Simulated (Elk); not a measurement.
**Which kernel shows the exciton? All-electron spectra of RbCdF3 (Pm-3m)**

Can a cheap TDDFT kernel stand in for the Bethe-Salpeter equation in RbCdF3 (Pm-3m)?

Main program and level: Elk 11.2.3 (patched build); LDA with a scissors shift, linear response and BSE, all-electron APW+lo.

**1. The structure**

The structure is cubic, space group Pm-3m (No. 221). The conventional cell has a = 4.425 Å, b = 4.425 Å, c = 4.425 Å, α = 90.00°, β = 90.00°, γ = 90.00°. Nearest to Rb lie 12 F at 3.13 Å. Nearest to Cd lie 6 F at 2.21 Å. F has 2 Cd at 2.21 Å and 4 Rb at 3.13 Å nearest. Farther neighbours and most contacts between anions are not listed.

The cell and positions are those that the Materials Project relaxed with its own functionals (PBE, PBE+U or r2SCAN), kept fixed.

**2. Ground state**

The input, elk.in:

```
tasks
  0

xctype
  3

rgkmax
  8.5

gmaxvr
  18.0

lmaxapw
  10

lmaxo
  8

nxlo
  2

lorbcnd
  .true.

autolinengy
  .true.

tshift
  .false.

ngridk
  6 6 6

swidth
  0.0005

maxscl
  80

sppath
  './'

avec
  8.3620016864 0.0000000000 0.0000000000
  0.0000000000 8.3620016864 0.0000000000
  0.0000000000 0.0000000000 8.3620016864

atoms
  3
  'Rb.in'
  1
  0.0000000000 0.0000000000 0.0000000000
  'Cd.in'
  1
  0.5000000000 0.5000000000 0.5000000000
  'F.in'
  3
  0.0000000000 0.5000000000 0.5000000000
  0.5000000000 0.0000000000 0.5000000000
  0.5000000000 0.5000000000 0.0000000000
```

Launch:

```bash
$ OMP_NUM_THREADS=4 elk > log
```

Numbers of over 12 decimals in the logs are rounded to 6 here.

The program printed:

```text
┌─────────────────────────┐
│ Elk code version 11.2.3 │
└─────────────────────────┘

All units are atomic (Hartree, Bohr, etc.)

┌─────────────────────────────────────────────────┐
│ Ground-state run starting from atomic densities │
└─────────────────────────────────────────────────┘

Lattice vectors :
   8.362001686       0.000000000       0.000000000
   0.000000000       8.362001686       0.000000000
   0.000000000       0.000000000       8.362001686

Reciprocal lattice vectors :
  0.7513972782       0.000000000       0.000000000
   0.000000000      0.7513972782       0.000000000
   0.000000000       0.000000000      0.7513972782

Unit cell volume      :    584.6968477
Brillouin zone volume :   0.4242373025

Muffin-tin inner radius fraction :   0.1000000000E-01

Nuclei treated as point charges

Species : 1 (Rb)
 parameters loaded from : Rb.in
 name : rubidium
 nuclear charge    :   -37.00000000
 electronic charge :    37.00000000
 atomic mass :    155798.2686
 muffin-tin radius :    2.600000000
 number of radial points in muffin-tin :    597
 inner part over the whole radius :   0.9947532429E-02
 number on inner part of muffin-tin    :    424
 approximate nuclear radius :   0.7999050501E-04
 number of mesh points to nuclear radius :    207
 atomic positions (lattice), magnetic fields (Cartesian) :
  1 :   0.00000000  0.00000000  0.00000000    0.00000000  0.00000000  0.00000000

Species : 2 (Cd)
 parameters loaded from : Cd.in
 name : cadmium
 nuclear charge    :   -48.00000000
 electronic charge :    48.00000000
 atomic mass :    204912.7176
 muffin-tin radius :    2.334913520
 number of radial points in muffin-tin :    597
 inner part over the whole radius :   0.9882473743E-02
 number on inner part of muffin-tin    :    424
 approximate nuclear radius :   0.8708852602E-04
 number of mesh points to nuclear radius :    215
 atomic positions (lattice), magnetic fields (Cartesian) :
  1 :   0.50000000  0.50000000  0.50000000    0.00000000  0.00000000  0.00000000

Species : 3 (F)
 parameters loaded from : F.in
 name : fluorine
 nuclear charge    :   -9.000000000
 electronic charge :    9.000000000
 atomic mass :    34631.97045
 muffin-tin radius :    1.796087323
 number of radial points in muffin-tin :    297
 inner part over the whole radius :   0.9541837775E-02
 number on inner part of muffin-tin    :    204
 approximate nuclear radius :   0.5278478738E-04
 number of mesh points to nuclear radius :     88
 atomic positions (lattice), magnetic fields (Cartesian) :
  1 :   0.00000000  0.50000000  0.50000000    0.00000000  0.00000000  0.00000000
  2 :   0.50000000  0.00000000  0.50000000    0.00000000  0.00000000  0.00000000
  3 :   0.50000000  0.50000000  0.00000000    0.00000000  0.00000000  0.00000000

Total number of atoms per unit cell :    5
Total muffin-tin volume :    199.7537081
[...]
Coulomb potential           :     -14108.437568836
 nuclear-nuclear             :     -936.07811270015
 electron-nuclear            :     -19660.527801989
 Hartree                     :      2784.7810340597
 Madelung                    :     -10757.606096212
 xc potential                :     -378.06921975623
 exchange                    :     -267.15112981102
 correlation                 :     -9.943054
 electron entropic           :    -0.11096729534832E-11
 total energy                :     -8867.6501697164

Difference between fixed linearisation and Fermi energies (dlefe) :  -0.1478282440

Density of states at Fermi energy :   0.2001561694E-06
 (states/Hartree/unit cell)

Estimated indirect band gap :   0.1377929066
 from k-point 16 to k-point 1
Estimated direct band gap   :   0.2244327669
 at k-point 2

Charges :
 core                        :    64.00000000
 valence                     :    48.00000000
 interstitial                :    4.180417193
 muffin-tins (core leakage)
  species : 1 (Rb)
   atom 1                    :    35.30411508     (  0.8954393374E-04)
  species : 2 (Cd)
   atom 1                    :    45.80087904     (  0.1055513683E-02)
  species : 3 (F)
   atom 1                    :    8.904862896     ( -0.4594585362E-05)
[...]
total in muffin-tins        :    107.8195828
 total calculated charge     :    111.9986501
 total charge                :    112.0000000
 error                       :   0.1349949958E-02

[... loops left out ...]

┌──────────────────┐
│ Loop number : 15 │
└──────────────────┘

Energies :
 Fermi                       :     0.32944883700839E-01
 sum of occupied eigenvalues :     -5253.1780529986
 electron kinetic            :      9218.9988611563
 core electron kinetic       :      8917.5859977003
 Coulomb                     :     -17809.693170474
 Coulomb potential           :     -14105.816430528
 nuclear-nuclear             :     -936.07811270015
 electron-nuclear            :     -19658.949363682
 Hartree                     :      2785.3343059080
 Madelung                    :     -10756.784955210
 xc potential                :     -366.36048362704
 exchange                    :     -266.60076950122
 correlation                 :     -9.919908
 electron entropic           :    -0.11096542947726E-11
 total energy                :     -8867.2149864232

Difference between fixed linearisation and Fermi energies (dlefe) :  -0.1564090392

Density of states at Fermi energy :   0.2001598156E-06
 (states/Hartree/unit cell)

Estimated indirect band gap :   0.1060691689
 from k-point 20 to k-point 1
Estimated direct band gap   :   0.1634200458
 at k-point 1

Charges :
 core                        :    64.00000000
 valence                     :    48.00000000
 interstitial                :    4.718582647
 muffin-tins (core leakage)
  species : 1 (Rb)
[...]
species : 2 (Cd)
[...]
species : 3 (F)
[...]
atom 2                    :    8.634034160     ( -0.4594574275E-05)
   atom 3                    :    8.634034160     ( -0.4594574275E-05)
 total in muffin-tins        :    107.2814174
 total calculated charge     :    111.9987043
 total charge                :    112.0000000
 error                       :   0.1295679812E-02

┌──────────────────────────────┐
│ Self-consistent loop stopped │
└──────────────────────────────┘

Warning : core states of species 2 leak from the muffin-tin :   0.1021745781E-02

Wrote STATE.OUT
```

The job ended after 65 s (4 threads of Arm Neoverse V1, shared host; peak memory 0.45 GiB).

Gap 2.89 eV, least direct gap 4.45 eV on this mesh.

**3. TB09 potential**

The TB09 potential is fitted to give wider gaps than a GGA at the cost of a density functional; the difference of the two least direct gaps sets the scissors shift.

Changes to elk.in since step 2:

```diff
@@ -4,3 +4,3 @@
 xctype
-  3
+  100 208 12
 
@@ -18,9 +18,3 @@
 
-nxlo
-  2
-
 lorbcnd
-  .true.
-
-autolinengy
   .true.
@@ -37,3 +31,12 @@
 maxscl
-  80
+  35
+
+mixtype
+  3
+
+epspot
+  1.e-5
+
+epsengy
+  1.0
```

Launch:

```bash
$ OMP_NUM_THREADS=4 elk > log
```

The program printed:

```text
┌─────────────────────────┐
│ Elk code version 11.2.3 │
└─────────────────────────┘

All units are atomic (Hartree, Bohr, etc.)

┌─────────────────────────────────────────────────┐
│ Ground-state run starting from atomic densities │
└─────────────────────────────────────────────────┘

Lattice vectors :
   8.362001686       0.000000000       0.000000000
   0.000000000       8.362001686       0.000000000
   0.000000000       0.000000000       8.362001686

Reciprocal lattice vectors :
  0.7513972782       0.000000000       0.000000000
[...]
species : 2 (Cd)
[...]
species : 3 (F)
[...]
atom 2                    :    8.916245826     ( -0.2865760171E-06)
   atom 3                    :    8.916245826     ( -0.2865760171E-06)
 total in muffin-tins        :    108.2522787
 total calculated charge     :    111.9987882
 total charge                :    112.0000000
 error                       :   0.1211820884E-02

Tran-Blaha '09 constant c :    1.498803838

┌──────────────────────────────┐
│ Self-consistent loop stopped │
└──────────────────────────────┘

Warning : core states of species 2 leak from the muffin-tin :   0.8674334228E-03

Wrote STATE.OUT
[key lines of the parts left out:]
total energy                :     -8588.9013090882
```

Run time: 3.8 min. Hardware: 4 threads; peak memory 0.56 GiB.

Gap 6.61 eV, least direct gap 8.10 eV on this mesh. The potential's own target was not met, but the gap had settled. The shift taken is 3.657 eV.

**4. Shifted mesh for spectra**

Spectra converge faster on a mesh shifted off the symmetry points, so the states are solved again there.

Changes to elk.in since step 3:

```diff
@@ -4,3 +4,3 @@
 xctype
-  100 208 12
+  3
 
@@ -18,3 +18,9 @@
 
+nxlo
+  2
+
 lorbcnd
+  .true.
+
+autolinengy
   .true.
@@ -25,3 +31,3 @@
 ngridk
-  6 6 6
+  4 4 4
 
@@ -31,12 +37,9 @@
 maxscl
-  35
+  80
 
-mixtype
-  3
+vkloff
+  0.05 0.15 0.25
 
-epspot
-  1.e-5
-
-epsengy
-  1.0
+nempty
+  10
```

Launch:

```bash
$ OMP_NUM_THREADS=4 elk > log
```

The program printed:

```text
┌─────────────────────────┐
│ Elk code version 11.2.3 │
└─────────────────────────┘

All units are atomic (Hartree, Bohr, etc.)

┌─────────────────────────────────────────────────┐
│ Ground-state run starting from atomic densities │
└─────────────────────────────────────────────────┘

Lattice vectors :
   8.362001686       0.000000000       0.000000000
   0.000000000       8.362001686       0.000000000
   0.000000000       0.000000000       8.362001686

Reciprocal lattice vectors :
  0.7513972782       0.000000000       0.000000000
[...]
species : 1 (Rb)
[...]
species : 2 (Cd)
[...]
species : 3 (F)
[...]
atom 2                    :    8.634031339     ( -0.4594574159E-05)
   atom 3                    :    8.634031339     ( -0.4594574159E-05)
 total in muffin-tins        :    107.2814108
 total calculated charge     :    111.9987092
 total charge                :    112.0000000
 error                       :   0.1290780998E-02

┌──────────────────────────────┐
│ Self-consistent loop stopped │
└──────────────────────────────┘

Warning : core states of species 2 leak from the muffin-tin :   0.1021745878E-02

Wrote STATE.OUT
[key lines of the parts left out:]
total energy                :     -8867.2149784325
```

Wall time 3.3 min (4 threads); peak memory 0.53 GiB; 13 min of CPU time.

Gap 3.00 eV, least direct gap 4.53 eV on this mesh.

**5. Independent particles**

The simplest spectrum: a sum over transitions, no local fields.

Changes to elk.in since step 4:

```diff
@@ -1,3 +1,4 @@
 tasks
-  0
+  120
+  121
 
@@ -33,8 +34,2 @@
 
-swidth
-  0.0005
-
-maxscl
-  80
-
 vkloff
@@ -44,2 +39,20 @@
   10
+
+swidth
+  0.00551
+
+scissor
+  0.13441
+
+gmaxrf
+  2.5
+
+wplot
+  342 100 0
+  0.0 0.6286
+
+optcomp
+  1 1
+  2 2
+  3 3
```

Launch:

```bash
$ OMP_NUM_THREADS=4 elk > log
```

The program printed:

```text
┌─────────────────────────────────┐
│ Elk code version 11.2.3 started │
└─────────────────────────────────┘

┌────────────────────┐
│ Current task : 120 │
└────────────────────┘
Info(checkmt): changed muffin-tin radius of species 2 (Cd) from   2.6000 to   2.3349
Info(checkmt): changed muffin-tin radius of species 3 (F) from   2.0000 to   1.7961

Info(genpmat): 1 of 64 k-points
Info(genpmat): 2 of 64 k-points
[... further progress lines ...]

Info(writepmat):
 momentum matrix elements written to file PMAT.OUT

┌────────────────────┐
│ Current task : 121 │
└────────────────────┘
Info(dielectric): 1 of 64 k-points
Info(dielectric): 2 of 64 k-points
[... further progress lines ...]

Info(dielectric):
 dielectric tensor written to EPSILON_ij.OUT
 optical conductivity written to SIGMA_ij.OUT
 for components
  i = 1, j = 1
  i = 2, j = 2
  i = 3, j = 3

┌──────────────────┐
│ Elk code stopped │
└──────────────────┘
```

It took 6.7 s on 4 threads; peak memory 0.31 GiB; 26 s of CPU time.

ε(0) = 2.19, tallest peak 1.78 at 15.90 eV.

**6. RPA with local fields**

Local fields come in through the Hartree kernel.

Changes to elk.in since step 5:

```diff
@@ -1,4 +1,3 @@
 tasks
-  120
-  121
+  320
 
@@ -47,3 +46,3 @@
 gmaxrf
-  2.5
+  1.5
 
@@ -57,2 +56,5 @@
   3 3
+
+fxctype
+  1
```

Launch:

```bash
$ OMP_NUM_THREADS=4 elk > log
```

The program printed:

```text
┌─────────────────────────────────┐
│ Elk code version 11.2.3 started │
└─────────────────────────────────┘

┌────────────────────┐
│ Current task : 320 │
└────────────────────┘
Info(checkmt): changed muffin-tin radius of species 2 (Cd) from   2.6000 to   2.3349
Info(checkmt): changed muffin-tin radius of species 3 (F) from   2.0000 to   1.7961
Info(tddftlr): 1 of 64 k-points
Info(tddftlr): 2 of 64 k-points
[... further progress lines ...]

Info(tddftlr):
 Dielectric tensor written to EPSILON_TDDFT_ij.OUT
 Inverse written to EPSINV_TDDFT_ij.OUT
 Macroscopic part written to EPSM_TDDFT_ij.OUT
 for components
  i = 1, j = 1
  i = 2, j = 2
  i = 3, j = 3

 Faraday angle parameters Δδ and Δβ written to FARADAY.OUT
 MOKE Kerr angle written to KERR_TDDFT.OUT
 Magnetic linear dichroism (MLD) spectrum written to MLD.OUT

 Note that the q-vector is zero and therefore the head of the
 tensor is a 3 × 3 matrix and the wings are 3 × ngrf matrices

┌──────────────────┐
│ Elk code stopped │
└──────────────────┘
```

It took 54 s on 4 threads; peak memory 0.35 GiB; 3.5 min of CPU time.

ε(0) = 2.11, tallest peak 1.70 at 9.60 eV.

**7. Bootstrap kernel**

The bootstrap kernel is long-ranged and tied to the screening, and can bind an exciton.

Changes to elk.in since step 6:

```diff
@@ -58,3 +58,3 @@
 fxctype
-  1
+  210
```

Launch:

```bash
$ OMP_NUM_THREADS=4 elk > log
```

The program printed:

```text
┌─────────────────────────────────┐
│ Elk code version 11.2.3 started │
└─────────────────────────────────┘

┌────────────────────┐
│ Current task : 320 │
└────────────────────┘
Info(checkmt): changed muffin-tin radius of species 2 (Cd) from   2.6000 to   2.3349
Info(checkmt): changed muffin-tin radius of species 3 (F) from   2.0000 to   1.7961
Info(tddftlr): 1 of 64 k-points
Info(tddftlr): 2 of 64 k-points
[... further progress lines ...]
Info(tddftlr): done 10 bootstrap iterations
 head of matrix v⁻¹⸍² f_xc v⁻¹⸍² :   0.3392762084
  multiplied by -4π gives α :   -4.263470575
Info(tddftlr): done 20 bootstrap iterations
 head of matrix v⁻¹⸍² f_xc v⁻¹⸍² :   0.3391915603
  multiplied by -4π gives α :   -4.262406855

Info(tddftlr):
 Dielectric tensor written to EPSILON_TDDFT_ij.OUT
 Inverse written to EPSINV_TDDFT_ij.OUT
 Macroscopic part written to EPSM_TDDFT_ij.OUT
 for components
  i = 1, j = 1
  i = 2, j = 2
  i = 3, j = 3

 Faraday angle parameters Δδ and Δβ written to FARADAY.OUT
 MOKE Kerr angle written to KERR_TDDFT.OUT
 Magnetic linear dichroism (MLD) spectrum written to MLD.OUT

 Note that the q-vector is zero and therefore the head of the
 tensor is a 3 × 3 matrix and the wings are 3 × ngrf matrices

┌──────────────────┐
│ Elk code stopped │
└──────────────────┘
```

The job ended after 54 s (4 threads; peak memory 0.35 GiB; 3.5 min of CPU time).

ε(0) = 2.66, tallest peak 5.28 at 9.00 eV.

**8. Adiabatic LDA kernel**

A local kernel lacks the 1/q² term that binds excitons in a solid.

Changes to elk.in since step 7:

```diff
@@ -58,3 +58,3 @@
 fxctype
-  210
+  3
```

Launch:

```bash
$ OMP_NUM_THREADS=4 elk > log
```

The program printed:

```text
┌─────────────────────────────────┐
│ Elk code version 11.2.3 started │
└─────────────────────────────────┘

┌────────────────────┐
│ Current task : 320 │
└────────────────────┘
Info(checkmt): changed muffin-tin radius of species 2 (Cd) from   2.6000 to   2.3349
Info(checkmt): changed muffin-tin radius of species 3 (F) from   2.0000 to   1.7961
Info(tddftlr): 1 of 64 k-points
Info(tddftlr): 2 of 64 k-points
[... further progress lines ...]

Info(tddftlr):
 Dielectric tensor written to EPSILON_TDDFT_ij.OUT
 Inverse written to EPSINV_TDDFT_ij.OUT
 Macroscopic part written to EPSM_TDDFT_ij.OUT
 for components
  i = 1, j = 1
  i = 2, j = 2
  i = 3, j = 3

 Faraday angle parameters Δδ and Δβ written to FARADAY.OUT
 MOKE Kerr angle written to KERR_TDDFT.OUT
 Magnetic linear dichroism (MLD) spectrum written to MLD.OUT

 Note that the q-vector is zero and therefore the head of the
 tensor is a 3 × 3 matrix and the wings are 3 × ngrf matrices

┌──────────────────┐
│ Elk code stopped │
└──────────────────┘
```

Run time: 60 s. Hardware: 4 threads; peak memory 0.35 GiB.

ε(0) = 2.17, tallest peak 1.81 at 15.95 eV.

**9. Inverse dielectric matrix**

The static inverse dielectric matrix screens the electron-hole attraction in the next steps.

Changes to elk.in since step 8:

```diff
@@ -1,3 +1,3 @@
 tasks
-  320
+  180
 
@@ -46,3 +46,3 @@
 gmaxrf
-  1.5
+  2.5
 
@@ -56,5 +56,2 @@
   3 3
-
-fxctype
-  3
```

Launch:

```bash
$ OMP_NUM_THREADS=4 elk > log
```

The program printed:

```text
┌─────────────────────────────────┐
│ Elk code version 11.2.3 started │
└─────────────────────────────────┘

┌────────────────────┐
│ Current task : 180 │
└────────────────────┘
Info(checkmt): changed muffin-tin radius of species 2 (Cd) from   2.6000 to   2.3349
Info(checkmt): changed muffin-tin radius of species 3 (F) from   2.0000 to   1.7961

Info(epsinv): 1 of 10 q-points
Info(epsinv): 2 of 10 q-points
[... further progress lines ...]

Info(writeepsinv):
 inverse RPA dielectric function, ϵ⁻¹(G,G',q,w), written to EPSINV.OUT

┌──────────────────┐
│ Elk code stopped │
└──────────────────┘
```

Wall time 24 min (4 threads); peak memory 0.36 GiB.

**10. BSE**

Light makes an electron and a hole together. The Bethe-Salpeter equation adds their screened attraction and their exchange, in a window of bands around the gap.

Changes to elk.in since step 9:

```diff
@@ -1,3 +1,5 @@
 tasks
-  180
+  185
+  186
+  187
 
@@ -57,2 +59,8 @@
 
+nvbse
+  4
+
+ncbse
+  4
+
 sppath
```

Launch:

```bash
$ OMP_NUM_THREADS=4 elk > log
```

The program printed:

```text
┌─────────────────────────────────┐
│ Elk code version 11.2.3 started │
└─────────────────────────────────┘

┌────────────────────┐
│ Current task : 185 │
└────────────────────┘
Info(checkmt): changed muffin-tin radius of species 2 (Cd) from   2.6000 to   2.3349
Info(checkmt): changed muffin-tin radius of species 3 (F) from   2.0000 to   1.7961

Info(writehmlbse): setting up BSE Hamiltonian matrix
Info(hmlxbse): 1 of 64 k-points
Info(hmlxbse): 2 of 64 k-points
[... further progress lines ...]

Info(writehmlbse): BSE Hamiltonian matrix written to HMLBSE.OUT

┌────────────────────┐
│ Current task : 186 │
└────────────────────┘
Info(writeevbse): diagonalising the BSE Hamiltonian matrix

Info(writeevbse):
 BSE eigenvectors and eigenvalues written to EVBSE.OUT
 BSE eigenvalues written to EIGVAL_BSE.OUT

┌────────────────────┐
│ Current task : 187 │
└────────────────────┘

Info(dielectric_bse):
 dielectric tensor written to EPSILON_BSE_ij.OUT
 for components
  i = 1, j = 1
  i = 2, j = 2
  i = 3, j = 3

┌──────────────────┐
│ Elk code stopped │
└──────────────────┘
```

The job ended after 4.1 min (4 threads; peak memory 0.38 GiB).

ε(0) = 1.43, tallest peak 2.85 at 7.10 eV; lowest state 7.073 eV.

The ε₂, BSE has structure finer than the step of the table below, so its rows give means over 0.5 eV, whole bins alone (the curve runs from 0 to 17.1 eV). Peaks (eV: height): 7.10: 2.85, 7.85: 2.27, 10.80: 0.973.

Broadening 0.15 eV; scissors 3.66 eV from TB09; shifted mesh; transition window only; mean of xx, yy and zz. Limits: finite bands, cutoff and mesh; exciton not shown settled in the k mesh. ε₂, BSE against photon energy; means over each step:

photon energy (eV), ε₂, BSE and a bar:
```
      0.5       0.00 
      1.0       0.00 
      1.5       0.00 
      2.0       0.00 
      2.5       0.01 
      3.0       0.01 
      3.5       0.01 
      4.0       0.01 
      4.5       0.02 
      5.0       0.03 
      5.5       0.05 #
      6.0       0.09 #
      6.5       0.25 ####
      7.0       1.74 ###########################
      7.5       1.49 #######################
      8.0       1.95 ##############################
      8.5       1.04 ################
      9.0       0.80 ############
      9.5       0.50 ########
     10.0       0.50 ########
     10.5       0.53 ########
     11.0       0.69 ###########
     11.5       0.44 #######
     12.0       0.46 #######
     12.5       0.28 ####
     13.0       0.17 ###
     13.5       0.11 ##
     14.0       0.06 #
     14.5       0.02 
     15.0       0.01 
     15.5       0.01 
     16.0       0.01 
     16.5       0.01
```

(Part 1 of 2 ends here.)

[Paths, hosts, dates, memory and timing lines, banners, echoed tables and standing remarks are left out of the program output.]

[Logs are printed without paths, hosts, clocks, repeated set-up lines and the standing remarks that a program may print on its own settings, such as how far it seeks lower states.]

[Runs of the session that timed out or met a known fault of the program may be left out.]

[Hosts, paths, dates, database ids (printed as entryN), source tags and the programs' standing remarks are cut or masked in the printed files.]
